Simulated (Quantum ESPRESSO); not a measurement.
# Simulated XPS, UPS and emission spectra of Ga, part 4 of 19

Aim: the valence spectrum of Ga from He I to hard X-rays, and which orbitals make each feature.

Quantum ESPRESSO 7.5; DFT, PBE, plane waves, ultrasoft GBRV pseudopotentials, scalar-relativistic (the session's first sound run).

So far, pressure (GPa): step 2 (the base run: self-consistent run) 1.30.

### 4. Projected DOS and spectra (continued)

Shapes are the site's partial DOS without matrix elements, which overweights lines from ligand s bands. Emission peaks, by row:

```
                        line  energy (eV)  height (%)
           Ga K-beta valence         -1.5         100
Ga K-beta valence, E along x         -1.7       87.72
Ga K-beta valence, E along y        -1.45       114.3
Ga K-beta valence, E along z        -1.45        98.4
                    Ga L3-N1        -5.45         100
```

The spectra weight each projected shell by its atomic cross section (Dirac–Hartree–Slater) and angular factor, for unpolarised light with the analyser at 60° from the beam. Broadening, on top of any smearing of the DOS itself: a Gaussian of 0.15 eV and a Lorentzian of 0.05 eV plus 0.08 times the binding energy (full widths), Fermi edge at 77 K. Curves are cut 10 eV under the photon energy, above any shell that the free atom's threshold puts out of reach, or at the lower edge of the window: 11.2 eV at 21.2 eV, 17 eV at 100 eV, 17 eV at 1486.7 eV, 17 eV at 5950 eV and 17 eV at 9251.7 eV. Dipole terms alone, which is rough above 3 keV; no background, satellites or final-state effects.

How the area divides among the shells (%):

| shell | 21.2 eV | 100 eV | 1486.7 eV | 5950 eV | 9251.7 eV |
| --- | --- | --- | --- | --- | --- |
| Ga 4p | 98.5 | 0.2 | 2.6 | 7.6 | 8.2 |
| Ga 3d | 0.0 | 99.2 | 92.9 | 59.8 | 40.8 |
| Ga 4s | 1.5 | 0.6 | 4.5 | 32.6 | 51.0 |

Cross sections used, in Mb an electron:

```
shell  21.2 eV  100 eV  1486.7 eV  5950 eV  9251.7 eV
Ga 4p     0.35  0.0097     2.1e-4   5.0e-6     1.3e-6
Ga 3d        -    0.81     0.0015   7.6e-6     1.2e-6
Ga 4s   0.0091   0.038     5.8e-4   3.3e-5     1.2e-5
```

The DOS rests on a finite mesh, so a small value at the Fermi level is uncertain. At the Fermi level the DOS is 0.86 states/eV a cell, and on the broadened curves Ga 4p holds 83 % of the total there.

### 5. The base run: bands

The bands are solved at chosen points on the fixed potential.

Input file bands.in:

```
&control
  calculation = 'bands'
  prefix = 'pes'
  outdir = './tmp'
  pseudo_dir = './pp'
  verbosity = 'high'
/
&system
  ibrav = 0
  nat = 4
  ntyp = 1
  ecutwfc = 40.0
  ecutrho = 200.0
  occupations = 'smearing'
  nbnd = 50
  smearing = 'fd'
  degauss = 0.00367
/
&electrons
  conv_thr = 2.4e-08
  mixing_beta = 0.5
  electron_maxstep = 120
  diago_full_acc = .true.
/
ATOMIC_SPECIES
Ga 69.7230 ga_pbe_v1.4.uspp.F.UPF
CELL_PARAMETERS angstrom
 2.261500000 -3.830500000 0.000000000
 2.261500000 3.830500000 0.000000000
 0.000000000 0.000000000 4.524000000
ATOMIC_POSITIONS crystal
Ga 0.345100000 0.654900000 0.419000000
Ga 0.154900000 0.845100000 0.919000000
Ga 0.654900000 0.345100000 0.581000000
Ga 0.845100000 0.154900000 0.081000000
K_POINTS crystal
94
 0.00000000 0.00000000 0.00000000 1
 -0.05000000 0.05000000 0.00000000 1
 -0.10000000 0.10000000 0.00000000 1
 -0.15000000 0.15000000 0.00000000 1
 -0.20000000 0.20000000 0.00000000 1
 -0.25000000 0.25000000 0.00000000 1
 ! [... 86 more points ...]
 0.00000000 0.50000000 0.45000000 1
 0.00000000 0.50000000 0.50000000 1
```

Started as:

```console
> OMP_NUM_THREADS=1 mpirun -n 4 pw.x -nk 4 -in bands.in > bands.out
```

The program printed:

```text
[banner, memory and clock lines left out]
Program PWSCF v.7.5 starts

          URL

     Atomic positions and unit cell read from directory:
     ./tmp/pes.save/

     Message from routine setup:
     using ibrav=0 with symmetry is DISCOURAGED, use correct ibrav instead

     G-vector sticks info

     bravais-lattice index     =            0
     lattice parameter (alat)  =       8.4060  a.u.
     unit-cell volume          =     528.9337 (a.u.)^3
     number of atoms/cell      =            4
     number of atomic types    =            1
     number of electrons       =        76.00
     number of Kohn-Sham states=           50
     kinetic-energy cutoff     =      40.0000  Ry
     charge density cutoff     =     200.0000  Ry
     Exchange-correlation=  SLA  PW   PBX  PBC
                           (   1   4   3   4   0   0   0)

     celldm(1)=   8.406013  celldm(2)=   0.000000  celldm(3)=   0.000000
     celldm(4)=   0.000000  celldm(5)=   0.000000  celldm(6)=   0.000000

     crystal axes: (cart. coord. in units of alat)
               a(1) = (   0.508400  -0.861121   0.000000 )
               a(2) = (   0.508400   0.861121   0.000000 )
               a(3) = (   0.000000   0.000000   1.017024 )

     reciprocal axes: (cart. coord. in units 2 pi/alat)
               b(1) = (  0.983478 -0.580638  0.000000 )
               b(2) = (  0.983478  0.580638 -0.000000 )
               b(3) = ( -0.000000  0.000000  0.983261 )

     PseudoPot. # 1 for Ga read from file:
     ./pp/ga_pbe_v1.4.uspp.F.UPF
     Pseudo is Ultrasoft + core correction, Zval = 19.0
     Generated by new atomic code, or converted to UPF format
     Using radial grid of  871 points,  6 beta functions with:
                l(1) =   0
                l(2) =   0
                l(3) =   1
                l(4) =   1
                l(5) =   2
                l(6) =   2
     Q(r) pseudized with  8 coefficients,  rinner =    1.250   1.250   1.250
                                                       1.250   1.250

     atomic species   valence    mass     pseudopotential
     Ga               19.00    69.72300     Ga( 1.00)

      8 Sym. Ops., with inversion, found ( 4 have fractional translation)

                                    s                        frac. trans.

      isym =  1     identity

 cryst.   s( 1) = (     1          0          0      )
                  (     0          1          0      )
                  (     0          0          1      )

 cart.    s( 1) = (  1.0000000 -0.0000000  0.0000000 )
                  ( -0.0000000  1.0000000  0.0000000 )
                  (  0.0000000  0.0000000  1.0000000 )

      isym =  2     180 deg rotation - cart. axis [0,0,1]

 cryst.   s( 2) = (    -1          0          0      )    f =( -0.5000000 )
                  (     0         -1          0      )       (  0.5000000 )
                  (     0          0          1      )       ( -0.5000000 )

 cart.    s( 2) = ( -1.0000000  0.0000000  0.0000000 )    f =(  0.0000000 )
                  (  0.0000000 -1.0000000  0.0000000 )       (  0.8611211 )
                  (  0.0000000  0.0000000  1.0000000 )       ( -0.5085122 )

      isym =  3     180 deg rotation - cart. axis [0,1,0]

 cryst.   s( 3) = (     0         -1          0      )    f =( -0.5000000 )
                  (    -1          0          0      )       (  0.5000000 )
                  (     0          0         -1      )       (  0.5000000 )

 cart.    s( 3) = ( -1.0000000 -0.0000000  0.0000000 )    f =(  0.0000000 )
                  (  0.0000000  1.0000000  0.0000000 )       (  0.8611211 )
                  (  0.0000000  0.0000000 -1.0000000 )       (  0.5085122 )

      isym =  4     180 deg rotation - cart. axis [1,0,0]

 cryst.   s( 4) = (     0          1          0      )
                  (     1          0          0      )
                  (     0          0         -1      )

 cart.    s( 4) = (  1.0000000  0.0000000  0.0000000 )
                  ( -0.0000000 -1.0000000  0.0000000 )
                  (  0.0000000  0.0000000 -1.0000000 )

      isym =  5     inversion

 cryst.   s( 5) = (    -1          0          0      )
                  (     0         -1          0      )
                  (     0          0         -1      )

 cart.    s( 5) = ( -1.0000000  0.0000000  0.0000000 )
                  (  0.0000000 -1.0000000  0.0000000 )
                  (  0.0000000  0.0000000 -1.0000000 )

      isym =  6     inv. 180 deg rotation - cart. axis [0,0,1]

 cryst.   s( 6) = (     1          0          0      )    f =( -0.5000000 )
                  (     0          1          0      )       (  0.5000000 )
                  (     0          0         -1      )       (  0.5000000 )

 cart.    s( 6) = (  1.0000000 -0.0000000  0.0000000 )    f =(  0.0000000 )
                  ( -0.0000000  1.0000000  0.0000000 )       (  0.8611211 )
                  (  0.0000000  0.0000000 -1.0000000 )       (  0.5085122 )

      isym =  7     inv. 180 deg rotation - cart. axis [0,1,0]

 cryst.   s( 7) = (     0          1          0      )    f =( -0.5000000 )
                  (     1          0          0      )       (  0.5000000 )
                  (     0          0          1      )       ( -0.5000000 )

 cart.    s( 7) = (  1.0000000  0.0000000  0.0000000 )    f =(  0.0000000 )
                  ( -0.0000000 -1.0000000  0.0000000 )       (  0.8611211 )
                  (  0.0000000  0.0000000  1.0000000 )       ( -0.5085122 )

      isym =  8     inv. 180 deg rotation - cart. axis [1,0,0]

 cryst.   s( 8) = (     0         -1          0      )
                  (    -1          0          0      )
                  (     0          0          1      )

 cart.    s( 8) = ( -1.0000000 -0.0000000  0.0000000 )
                  (  0.0000000  1.0000000  0.0000000 )
                  (  0.0000000  0.0000000  1.0000000 )

   Cartesian axes

     site n.     atom                  positions (alat units)
         1        Ga     tau(   1) = (   0.5083998   0.2667753   0.4261332  )
         2        Ga     tau(   2) = (   0.5083998   0.5943458   0.9346455  )
         3        Ga     tau(   3) = (   0.5083998  -0.2667753   0.5908912  )
         4        Ga     tau(   4) = (   0.5083998  -0.5943458   0.0823790  )

   Crystallographic axes

     site n.     atom                  positions (cryst. coord.)
         1        Ga     tau(   1) = (  0.3451000  0.6549000  0.4190000  )
         2        Ga     tau(   2) = (  0.1549000  0.8451000  0.9190000  )
         3        Ga     tau(   3) = (  0.6549000  0.3451000  0.5810000  )
         4        Ga     tau(   4) = (  0.8451000  0.1549000  0.0810000  )

     number of k points=    94  Fermi-Dirac smearing, width (Ry)=  0.0037
[...]
k(   89) = (  -0.0000000   0.5000000   0.2500000), wk =   0.0212766
        k(   90) = (  -0.0000000   0.5000000   0.3000000), wk =   0.0212766
        k(   91) = (  -0.0000000   0.5000000   0.3500000), wk =   0.0212766
        k(   92) = (  -0.0000000   0.5000000   0.4000000), wk =   0.0212766
        k(   93) = (  -0.0000000   0.5000000   0.4500000), wk =   0.0212766
        k(   94) = (  -0.0000000   0.5000000   0.5000000), wk =   0.0212766

     Dense  grid:    25197 G-vectors     FFT dimensions: (  40,  40,  40)

     Smooth grid:    18075 G-vectors     FFT dimensions: (  36,  36,  36)

     Dynamical RAM for                 wfc:       1.72 MB

     Dynamical RAM for     wfc (w. buffer):       1.72 MB

     Dynamical RAM for           str. fact:       0.38 MB

     Dynamical RAM for           local pot:       0.00 MB

     Dynamical RAM for          nlocal pot:       2.48 MB

     Dynamical RAM for                qrad:       1.14 MB

     Dynamical RAM for          rho,v,vnew:       2.62 MB

     Dynamical RAM for           G-vectors:       1.58 MB

     Dynamical RAM for          h,s,v(r/c):       0.46 MB

     Dynamical RAM for          <psi|beta>:       0.05 MB

     Dynamical RAM for                 psi:       3.45 MB

     Dynamical RAM for                hpsi:       3.45 MB

     Dynamical RAM for                spsi:       3.45 MB

     Dynamical RAM for      wfcinit/wfcrot:       3.51 MB

     Dynamical RAM for           addusdens:      18.55 MB

     Check: negative core charge=   -0.000002

     The potential is recalculated from file :
     ./tmp/pes.save/charge-density

     Starting wfcs are   48 randomized atomic wfcs +    2 random wfcs

     Band Structure Calculation
     Davidson diagonalization with overlap

     Computing kpt #:     1  of    24 on this pool

     Computing kpt #:     2  of    24 on this pool

     Computing kpt #:     3  of    24 on this pool

     Computing kpt #:     4  of    24 on this pool

     Computing kpt #:     5  of    24 on this pool

     Computing kpt #:     6  of    24 on this pool

     Computing kpt #:     7  of    24 on this pool

     Computing kpt #:     8  of    24 on this pool

     Computing kpt #:     9  of    24 on this pool

     Computing kpt #:    10  of    24 on this pool

     Computing kpt #:    11  of    24 on this pool

     Computing kpt #:    12  of    24 on this pool

     Computing kpt #:    13  of    24 on this pool

     Computing kpt #:    14  of    24 on this pool

     Computing kpt #:    15  of    24 on this pool

     Computing kpt #:    16  of    24 on this pool

     Computing kpt #:    17  of    24 on this pool

     Computing kpt #:    18  of    24 on this pool

     Computing kpt #:    19  of    24 on this pool

     Computing kpt #:    20  of    24 on this pool

     Computing kpt #:    21  of    24 on this pool

     Computing kpt #:    22  of    24 on this pool

     Computing kpt #:    23  of    24 on this pool

     Computing kpt #:    24  of    24 on this pool

     ethr =  3.16E-11,  avg # of iterations = 31.5

     End of band structure calculation

          k = 0.0000 0.0000 0.0000 (  2255 PWs)   bands (ev):

   -84.0812 -84.0785 -84.0760 -84.0759 -84.0742 -84.0736 -84.0713 -84.0693
   -84.0553 -84.0544 -84.0424 -84.0420  -4.6720  -4.6708  -4.6487  -4.6263
    -4.5902  -4.5650  -4.5131  -4.4558  -4.4386  -4.4172  -4.4156  -4.4044
    -4.4011  -4.3635  -4.3368  -4.2796  -4.2332  -4.2180  -4.1946  -4.1141
    -0.6258   6.1504   6.7164   8.6471   8.7338   9.6351  11.3226  11.3504
    11.4601  15.4671  15.7901  16.9753  17.1740  17.7776  18.4095  18.4684
    18.8285  18.8735

          k = 0.0000 0.0581 0.0000 (  2251 PWs)   bands (ev):

   -84.0811 -84.0786 -84.0761 -84.0760 -84.0740 -84.0738 -84.0713 -84.0691
   -84.0553 -84.0542 -84.0424 -84.0420  -4.6723  -4.6707  -4.6471  -4.6296
    -4.5897  -4.5662  -4.5162  -4.4579  -4.4452  -4.4339  -4.3984  -4.3959
    -4.3948  -4.3648  -4.3319  -4.2812  -4.2336  -4.2188  -4.1945  -4.1152
    -0.6018   6.1555   6.6987   8.6195   8.6619   9.2752  11.3919  11.5686
    11.7922  15.3900  15.7113  16.8297  16.9434  17.5182  18.4011  18.4523
    18.5360  19.6154

          k = 0.0000 0.1161 0.0000 (  2245 PWs)   bands (ev):

   -84.0811 -84.0784 -84.0762 -84.0758 -84.0739 -84.0739 -84.0712 -84.0691
   -84.0551 -84.0543 -84.0423 -84.0422  -4.6761  -4.6675  -4.6427  -4.6382
    -4.5891  -4.5694  -4.5248  -4.4633  -4.4560  -4.4461  -4.3915  -4.3790
    -4.3715  -4.3671  -4.3198  -4.2853  -4.2348  -4.2211  -4.1941  -4.1188
[...]
18.8773  20.1989

          k = 0.0000 0.1742 0.0000 (  2277 PWs)   bands (ev):

[...]
19.3661  20.7925

          k = 0.0000 0.2323 0.0000 (  2275 PWs)   bands (ev):

[...]
19.9539  21.4108

          k = 0.0000 0.2903 0.0000 (  2255 PWs)   bands (ev):

[...]
20.6122  22.0773

          k = 0.0000 0.3484 0.0000 (  2250 PWs)   bands (ev):

[...]
21.3218  22.7817

          k = 0.0000 0.4064 0.0000 (  2284 PWs)   bands (ev):

[...]
22.0631  22.5401

          k = 0.0000 0.4645 0.0000 (  2264 PWs)   bands (ev):

[...]
21.5265  22.8022

          k = 0.0000 0.5226 0.0000 (  2266 PWs)   bands (ev):

[...]
20.9922  23.4486

          k = 0.0000 0.5806 0.0000 (  2270 PWs)   bands (ev):

[...]
21.7673  22.9079

          k = 0.0320 0.5806 0.0000 (  2266 PWs)   bands (ev):

[...]
21.7608  22.8699

          k = 0.0641 0.5806 0.0000 (  2258 PWs)   bands (ev):

[...]
21.7401  22.7596

          k = 0.0961 0.5806 0.0000 (  2260 PWs)   bands (ev):

[...]
21.7016  22.5863

          k = 0.1281 0.5806 0.0000 (  2264 PWs)   bands (ev):

[...]
21.6401  22.3635

          k = 0.1602 0.5806 0.0000 (  2268 PWs)   bands (ev):

[...]
k = 0.6631-0.0000 0.0000 (  2268 PWs)   bands (ev):

[...]
k = 0.3979-0.0000 0.0000 (  2273 PWs)   bands (ev):

[...]
k = 0.3316-0.0000 0.0000 (  2263 PWs)   bands (ev):

[...]
k = 0.1989-0.0000 0.0000 (  2249 PWs)   bands (ev):

[...]
k = 0.1989-0.0000 0.4916 (  2280 PWs)   bands (ev):

[...]
k = 0.3316-0.0000 0.4916 (  2264 PWs)   bands (ev):

[...]
k = 0.3979-0.0000 0.4916 (  2254 PWs)   bands (ev):

[...]
k = 0.6631-0.0000 0.4916 (  2248 PWs)   bands (ev):

[...]
22.1093  22.1093

          k = 0.2242 0.5806 0.4916 (  2248 PWs)   bands (ev):

[...]
22.0294  22.0294

          k = 0.1922 0.5806 0.4916 (  2248 PWs)   bands (ev):

[...]
21.9941  21.9941

          k = 0.1602 0.5806 0.4916 (  2252 PWs)   bands (ev):

[...]
22.0607  22.0607

          k = 0.1281 0.5806 0.4916 (  2240 PWs)   bands (ev):

[...]
21.9666  21.9666

          k = 0.0961 0.5806 0.4916 (  2240 PWs)   bands (ev):

[...]
21.8184  21.8184

          k = 0.0641 0.5806 0.4916 (  2244 PWs)   bands (ev):

[...]
21.7169  21.7169

          k = 0.0320 0.5806 0.4916 (  2244 PWs)   bands (ev):

   -84.0804 -84.0804 -84.0746 -84.0746 -84.0736 -84.0736 -84.0713 -84.0713
   -84.0543 -84.0543 -84.0422 -84.0422  -4.6972  -4.6972  -4.6275  -4.6275
    -4.6013  -4.6013  -4.5435  -4.5435  -4.4371  -4.4371  -4.3598  -4.3598
    -4.3158  -4.3158  -4.3001  -4.3001  -4.2161  -4.2161  -4.1720  -4.1720
     2.8947   2.8947   5.0094   5.0094   8.8543   8.8543   9.8130   9.8130
    17.0561  17.0561  18.2025  18.2025  19.2667  19.2667  21.0903  21.0903
    21.6458  21.6458

          k = 0.0000 0.5806 0.4916 (  2244 PWs)   bands (ev):

   -84.0804 -84.0804 -84.0746 -84.0746 -84.0735 -84.0735 -84.0713 -84.0713
   -84.0544 -84.0544 -84.0421 -84.0421  -4.6973  -4.6973  -4.6257  -4.6257
[... further rows ...]
```

It took 35 s on 4 MPI ranks of Arm Neoverse V2, shared host.

Electronic bands along the path, in eV, zero at the Fermi level; # counts the bands kept:

```csv
point,#3,#4,#5,#6,#7,#8,#9,#10
Γ,-3.66,-1.73,-1.65,-0.74,0.94,0.97,1.08,5.09
halfway,-4.16,-2.63,-2.29,-1.98,1.84,2.88,3.34,3.93
Y,-4.18,-3.22,-1.68,-1.45,1.12,1.24,3.33,3.80
halfway,-5.84,-1.55,-1.50,-1.30,1.44,1.49,1.68,2.39
C0,-6.53,-1.01,-0.99,-0.21,-0.08,1.04,2.04,2.79
jump to Σ0,-6.53,-1.01,-0.99,-0.21,-0.08,1.04,2.04,2.79
halfway,-4.75,-2.78,-1.55,-0.21,0.90,2.26,2.85,3.77
Γ,-3.66,-1.73,-1.65,-0.74,0.94,0.97,1.08,5.09
halfway,-1.32,-1.18,-1.08,-0.45,0.73,1.11,1.76,3.59
Z,-0.16,-0.16,0.05,0.05,0.07,0.07,2.12,2.12
halfway,-4.16,-4.16,-1.74,-1.74,2.52,2.52,3.48,3.48
A0,-6.01,-6.01,-3.58,-3.58,4.11,4.11,5.12,5.12
jump to E0,-6.01,-6.01,-3.58,-3.58,4.11,4.11,5.12,5.12
halfway,-5.41,-5.41,-2.98,-2.98,1.43,1.43,6.46,6.46
T,-5.37,-5.37,-1.22,-1.22,-0.90,-0.90,6.68,6.68
halfway,-4.70,-4.37,-2.71,-1.06,0.84,1.12,2.79,4.46
Y,-4.18,-3.22,-1.68,-1.45,1.12,1.24,3.33,3.80
jump to Γ,-3.66,-1.73,-1.65,-0.74,0.94,0.97,1.08,5.09
halfway,-3.75,-3.38,-1.63,-1.02,1.97,2.35,2.70,3.28
S,-3.44,-3.44,-1.28,-1.28,0.78,0.78,4.11,4.11
halfway,-4.54,-4.54,-1.94,-1.94,1.93,1.93,3.74,3.74
R,-6.18,-6.18,-1.51,-1.51,0.54,0.54,7.15,7.15
```

Of the bands kept, 4 cross the Fermi level on this path.

(Continued in part 5 of 19.)

[Logs are printed without paths, hosts, clocks, repeated set-up lines and the standing remarks that a program may print on its own settings, such as how far it seeks lower states.]

[Hosts, paths, dates, database ids (printed as entryN), source tags and the programs' standing remarks are cut or masked in the printed files.]

[Maps of the electrostatic potential energy from the unnamed code leave out the sawtooth potential of an applied field or a dipole correction, so their vacuum need not be flat; work functions include it.]

[Peak lists hold at most the 14 tallest peaks of each spectrum; further lines can be left out.]
